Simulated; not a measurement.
# Na2MoO4 (Fd-3m): Mo_i (8-fold void), q = +4, part 2 of 2

One charge state (+4) of a self-interstitial in Na2MoO4 (Fd-3m), run in a cell of 56 host atoms with 1 Mo put in.

Plane-wave PAW DFT, PBEsol; relaxation and single points of a defect supercell at fixed charge in a uniform background.

So far: Set-up; Relaxing the atoms, PBEsol.

### 3. Single point

Level of this step: plane-wave PAW DFT, PBEsol; single point of a charged defect supercell on the structure relaxed with PBEsol.

Defect states can disperse in a cell of this size, so the energy is taken again at a 2×2×2 shifted mesh, on the relaxed structure. This run also reports how far each state near the gap is spread.

The sampling is now a 2×2×2 shifted mesh.

File qp4.point/input.yaml:

```yaml
crystal:
  checkpoint: "../qp4.relax_smeared.run"
  host: checkpoint
total_charge: 4
basis:
  ecutwfc: 420
  xc_grid: 2
hamiltonian:
  xc: pbesol
kpoints:
  mp_grid: { grid: [2, 2, 2], shift: [0.5, 0.5, 0.5] }
scf:
  occupations: { method: fermi_dirac, width: 0.01 }
  max_iter: 100
output:
  forces: true
  eigenvalues: true
  charged_corrections:
    epsilon: 2.94
    static_epsilon: 6.43
    defect_position: [0.0, 1.0, 0.0]
  eigenstates: { localisation: true }
  populations: true
  band_densities: [{ bands: [v1, v1] }, { bands: [c1, c1] }]
  write_density: true
  write_potential: true
  volumetric_format: npy
  elf: true
checkpoint:
  read: "../qp4.relax_smeared.run"
  write: "../qp4.point.run"
  compress: false
  write_wavefunctions: false
  write_every: 100000
```

The run is started by

```sh
dft run input.yaml --threads 4 --pin off --max-ram 7536MiB --backend cpu --events-out ev --progress --plain --runs-dir out
```

Numbers of over 12 decimals in the logs are rounded to 6 here.

What it wrote:

```text
[...]
crystal.checkpoint: the structure is that of <dir>, a `relax` run, at its step 9: its result, under pbesol at a charge of 4 e; 57 atoms read, 0 with a starting moment; crystal.structure_sha256 for this input is
[...]
Crystal: 57 atoms, lattice volume = 750.032 Å³
Basis set: ecut = 420 eV, 14771 PW (Γ), exchange–correlation on 128×128×128 points (8 copies of the dense FFT grid, shifted against one another)
Bands: 286, of which v1, the nominal top of the filled ones, is band 229 counted from 1 (228 counted from 0)
Symmetry: 1 space group operations
[...]
k-points: 4 of 8 (time reversal used)
[...]
Stability of the state it starts from, as read at its close in the unpolarized treatment: not read negative (Ritz values of 1 − χ₀K, real part plus size of imaginary part, from 1.0 to 2.1, by its mixing steps under no symmetry)
[...]
SCF iter  20: F=-85695.095275 eV  HF=-85695.095275 eV  |F-HF|=7.43e-8  |Δ(HF+E_count)|=   9.44e-9  Δρ=2.89e-6  dr2=8.84e-8  ethr=2.18e-11  ⟨swp⟩=6.0  Hψ=5232  notcnv=0
SCF 1 converged in 20 iterations: F = -85695.095275 eV  dr2 = 8.84e-8
[...]
SCF converged after 20 iterations
Free energy (F): -85695.095275 eV
[...]
Internal energy: -85695.067550 eV  (E = F + TS)
E sigma→0 (E₀):  -85695.081413 eV
Entropy (-TS):   -0.027725 eV (-0.486 meV/atom)
Fermi energy:    7.199445 eV
[...]
--- Forces (eV/Å), atoms counted from 1 ---
  atom   1  Na    -0.00169462    -0.00175239    -0.00742398
  atom   2  Na    -0.00173947    -0.00006770     0.00053268
  [... 3 atoms left out ...]
  atom   6  Na    -0.00070077     0.00615622     0.00106322
  [... 5 atoms left out ...]
  atom  12  Na    -0.00632762    -0.00612141     0.00568429
  [... 2 atoms left out ...]
  atom  15  Na     0.00768787    -0.00364928     0.00344599
  [... 6 atoms left out ...]
  atom  22  Mo    -0.00649871    -0.00760731    -0.00120731
  [... 5 atoms left out ...]
  atom  28  O     -0.01032043    -0.00730376    -0.00183931
  [... 12 atoms left out ...]
  atom  41  O     -0.00407127    -0.00389221     0.00329290
  [... 4 atoms left out ...]
  atom  46  O     -0.00333798    -0.00349974     0.00146436
  [... 8 atoms left out ...]
  atom  55  O     -0.00203046    -0.00501897    -0.00016463
  [... 1 atom left out ...]
  atom  57  Mo     0.01272438     0.01795212    -0.00076419
  max |Σ_I F_I| component: 1.48e-4 eV/Å
--- Charged-cell corrections in eV (Makov–Payne, q = +4.000 e, ε = 2.940 of the electrons, 6.430 with the ions) ---
[...]
E_corr1          = +12.236000  (monopole, q²α_M/2εL)
  F Makov-Payne    = n/a  (the rows are of the electrons' constant alone; dft place-levels tells what screens the charge)
[...]
--- Band table (eV) ---
[...]
[... further k-points left out ...]
--- Löwdin populations: 57 sites ---
  site symbol       q [e]
     0     Na      8.2502
     1     Na      8.2375
  [... 3 atoms left out ...]
     5     Na      8.2502
  [... 5 atoms left out ...]
    11     Na      8.2504
  [... 2 atoms left out ...]
    14     Na      8.2502
  [... 6 atoms left out ...]
    21     Mo     12.3703
  [... 5 atoms left out ...]
    27      O      6.5798
  [... 12 atoms left out ...]
    40      O      6.5709
  [... 4 atoms left out ...]
    45      O      6.5812
  [... 8 atoms left out ...]
    54      O      6.5820
  [... 1 atom left out ...]
    56     Mo     12.6937
  spilling = 0.004436 (of n_electrons = 458.000000)
--- Band densities, each state counted as filled ---
  window                                       electrons  max residual (eV)  cut levels
  bands: [v1, v1]                               2.000000             4.4e-9           4
  bands: [c1, c1]                               2.000000             4.4e-9           4
```

It took 98 s on 4 threads of Arm Neoverse V1, shared host; peak memory 3.8 GiB.

Under PBEsol at a 2×2×2 shifted mesh the largest force component on this structure is 0.02 eV/Å.

States next to the filling edge at the first k-point, on the run's own zero (eigenstates.tsv). The participation number counts the atoms that a state is spread over, of 57; bands count from 0.

| spin | band | energy (eV) | occupation | participation | largest share on | share |
| --- | --- | --- | --- | --- | --- | --- |
| both | 224 | 4.755 | 2.00 | 15.1 | O50 | 0.10 |
| both | 225 | 4.787 | 2.00 | 10.1 | O49 | 0.21 |
| both | 226 | 4.789 | 2.00 | 11.0 | O49 | 0.20 |
| both | 227 | 4.829 | 2.00 | 13.8 | O36 | 0.11 |
| both | 228 | 7.199 | 1.00 | 4.3 | Mo57 | 0.46 |
| both | 229 | 7.199 | 1.00 | 4.3 | Mo57 | 0.46 |
| both | 230 | 7.964 | 0.00 | 7.5 | Mo57 | 0.32 |
| both | 231 | 7.971 | 0.00 | 7.5 | Mo57 | 0.32 |
| both | 232 | 7.977 | 0.00 | 7.4 | Mo57 | 0.33 |
| both | 233 | 8.861 | 0.00 | 9.4 | Mo24 | 0.23 |
| both | 234 | 8.864 | 0.00 | 9.2 | Mo24 | 0.23 |

Löwdin populations of the atoms near the centre, and their excess over far atoms of the same element, which can also hold differences between inequivalent host sites (the log counts sites from 0):

| atom | distance from the centre (Å) | electrons | excess |
| --- | --- | --- | --- |
| Mo57 | 0.02 | 12.694 | 0.335 |
| O46 | 1.85 | 6.581 | -0.032 |
| O55 | 1.86 | 6.582 | -0.031 |
| O28 | 1.86 | 6.580 | -0.033 |
| O41 | 1.88 | 6.571 | -0.042 |
| Na12 | 2.64 | 8.250 | 0.013 |
| Na1 | 2.65 | 8.250 | 0.013 |
| Na6 | 2.65 | 8.250 | 0.013 |

Valence density in the ac plane at fractional y = 0.000, through the centre, with atoms of Mo within 0.45 Å of it. It is the smooth field of the valence electrons, not physical close to the nuclei.

Values in e/Å³, 13 rows by 16 columns, each cell a mean:
```
4.7 1.5 0.2 0.1 0.0 0.1 0.7 3.6 4.3 1.2 0.2 0.1 0.0 0.1 0.7 3.7
0.6 0.3 0.2 0.1 0.1 0.2 0.3 0.4 0.4 0.3 0.2 0.1 0.1 0.2 0.3 0.5
0.1 0.1 0.1 0.0 0.0 0.1 0.1 0.1 0.1 0.1 0.1 0.0 0.0 0.1 0.1 0.1
0.0 0.1 0.1 0.0 0.0 0.1 0.1 0.0 0.0 0.0 0.1 0.0 0.0 0.1 0.1 0.1
0.3 0.3 0.2 0.1 0.1 0.1 0.1 0.0 0.0 0.1 0.1 0.1 0.1 0.1 0.3 0.3
3.4 1.0 0.2 0.1 0.0 0.1 0.1 0.0 0.0 0.0 0.1 0.0 0.1 0.2 0.6 2.8
6.0 1.9 0.2 0.1 0.0 0.0 0.0 0.0 0.0 0.0 0.0 0.0 0.0 0.1 0.9 5.2
1.7 0.6 0.2 0.1 0.0 0.1 0.1 0.0 0.0 0.1 0.1 0.1 0.1 0.2 0.4 1.3
0.1 0.2 0.1 0.1 0.1 0.1 0.1 0.0 0.0 0.1 0.1 0.1 0.1 0.1 0.2 0.1
0.0 0.0 0.0 0.0 0.0 0.1 0.1 0.0 0.0 0.0 0.1 0.0 0.0 0.0 0.1 0.0
0.1 0.1 0.1 0.1 0.0 0.1 0.1 0.1 0.1 0.1 0.1 0.0 0.0 0.1 0.1 0.1
1.1 0.4 0.2 0.1 0.1 0.2 0.4 0.9 1.1 0.5 0.2 0.1 0.1 0.2 0.3 0.8
5.6 2.0 0.2 0.1 0.0 0.1 0.9 4.8 5.5 1.7 0.2 0.1 0.0 0.1 0.9 4.6
```
Columns run along a (9.1 Å), rows up along c (9.1 Å). Atoms in or near the plane, at fractional coordinates: Mo at (0.00, 0.50), Mo at (0.50, 0.00), Mo at (0.00, 0.00).

Electrostatic potential energy in the ac plane at fractional y = 0.000, through the centre, with atoms of Mo within 0.45 Å of it. With pseudopotentials it is smooth inside the atoms' cores, unlike the true potential.

Values in eV, 13 rows by 16 columns, each cell a mean:
```
-51 -21   5  10  11   9  -7 -44 -49 -17   7  11  11   8  -7 -44
 -4   3   8  10  11  11   7   1  -1   6  10  11  10   9   5  -1
 10  10  10  10  11  12  12  11  11  11  12  11  10  10  10  10
 11  11  11  11  11  11  11  11  11  11  11  11  11  11  11  11
  3   8  11  12  11  10   9   9   9   9   9  10  12  11   9   5
-42 -13   8  11  11   9   8   8   9   8   9  11  12  10  -3 -36
-58 -28   6  11  11  10   9   9   9   9   9  11  11   9 -13 -55
-23  -3   9  12  11   9   8   9   9   8   9  10  12  10   2 -18
  8  10  11  12  11  10   9  10  10   9  10  11  11  11  10   9
 11  11  11  11  11  11  11  11  11  11  11  11  11  11  11  11
  9   9   9  10  11  12  11  10  10  11  12  11  10  10   9   9
-13  -1   7  10  11  10   4 -10 -14   1   9  11  11   9   3  -9
-56 -27   4  10  11   8 -12 -53 -56 -25   6  11  11   7 -10 -51
```
Columns run along a (9.1 Å; values clipped at the 3rd and 97th percentile), rows up along c (9.1 Å). Atoms in or near the plane, at fractional coordinates: Mo at (0.00, 0.50), Mo at (0.50, 0.00), Mo at (0.00, 0.00).

ELF in the ac plane at fractional y = 0.000, through the centre, with atoms of Mo within 0.45 Å of it. It is the smooth field of the valence electrons, not physical close to the nuclei.

Ten even steps from '_' (0.01) to '@' (0.75), each cell a mean:
```
##@@**::..______....++@@%%@@##::....____..::==%%%%
@@**------..__..====--++%%##----==::____::--::==%%
++::--++==..__..++**==::::::--****--____--++++::--
..::==++--..__..==**++::..::==**++::____::==++--..
__....::..______..::::..__..::::..________..::..__
__________________________________________________
____....____________________________________....__
..::====::______..______________....____..==++--..
..::++##++..____..______________....____--****==..
++----++++..____________________________--**==--==
@@%%--::::..____________________________::--::**@@
++@@++....________________________________..::%%##
%%@@==::..______________________________..::::##@@
%%++--====..____________________________--++----##
::::++**++..____________________________--****--::
..::++++--____......____________....____::++**==..
__..::::..______..______________....______::::::..
__________________________________________________
______..__________....______....__________________
....--==::______::====::....--==--..____..--==::..
::::==**==..__..++##++::..::==****--____::++++--::
##==--====..__..++++----++==--++**--____::====::++
@@%%==::::____..::::==%%@@@@**::--::____..::::++@@
++@@%%--..______....**@@++%%%%::..________::++@@%%
```
Columns run along a (9.1 Å), rows up along c (9.1 Å). Atoms in or near the plane, at fractional coordinates: Mo at (0.00, 0.50), Mo at (0.50, 0.00), Mo at (0.00, 0.00).

### 4. Results

| Property | Result |
| --- | --- |
| charge | +4 |
| total moment | none, the run has no spin polarisation |
| energy over the lowest state of this charge, uncorrected | 0.40 eV |
| energy gained in the first finished relaxation of this state as set up | 13.21 eV, from the start as set up |
| largest displacement from the places given at the start | 0.69 Å |
| neighbours of Mo57 | O 1.85, O 1.86, O 1.86, O 1.86, Na 2.65, Na 2.65, Na 2.65, Na 2.66 Å |
| states at the filling edge | filled in part |

At charge +4 the cell relaxes by 13.21 eV from its start (a figure that depends in part on that start) in its first finished relaxation; after the last one (PBEsol) atoms stand up to 0.69 Å from the places given at the start. Another run of this charge, with another spin or start, lies 0.40 eV lower under PBEsol at a 2×2×2 shifted mesh, so this is not the ground state. The energy fell by 13.207 eV from the randomly displaced start; against the sites as typed, Na6 ends farthest off, by 0.69 Å, once the mean shift is taken out. Atoms in the farther half of the cell moved by 0.10 Å (median): the host may distort by itself, the coarse k-points may move its atoms, or the cell is too small for the defect's strain, so these moves and energies may not be those of an isolated defect. Under PBEsol at a 2×2×2 shifted mesh, some levels at the filling edge are filled in part, under a smearing of 0.01 eV. Fixed occupations did not converge here, and a width of 0.01 eV did. Limits: PBEsol makes the gap too small and tends to spread out bound carriers.

[Logs are printed without paths, hosts, clocks, repeated set-up lines and the standing remarks that a program may print on its own settings, such as how far it seeks lower states.]

[Hosts, paths, dates, database ids (printed as entryN), source tags and the programs' standing remarks are cut or masked in the printed files.]

[A defect's name tells the site on which it was built; relaxed atoms can leave that site.]

[For some hosts the program warned that the k-mesh of the response run may be too coarse for force constants and the static dielectric constant; such warnings are not shown here.]
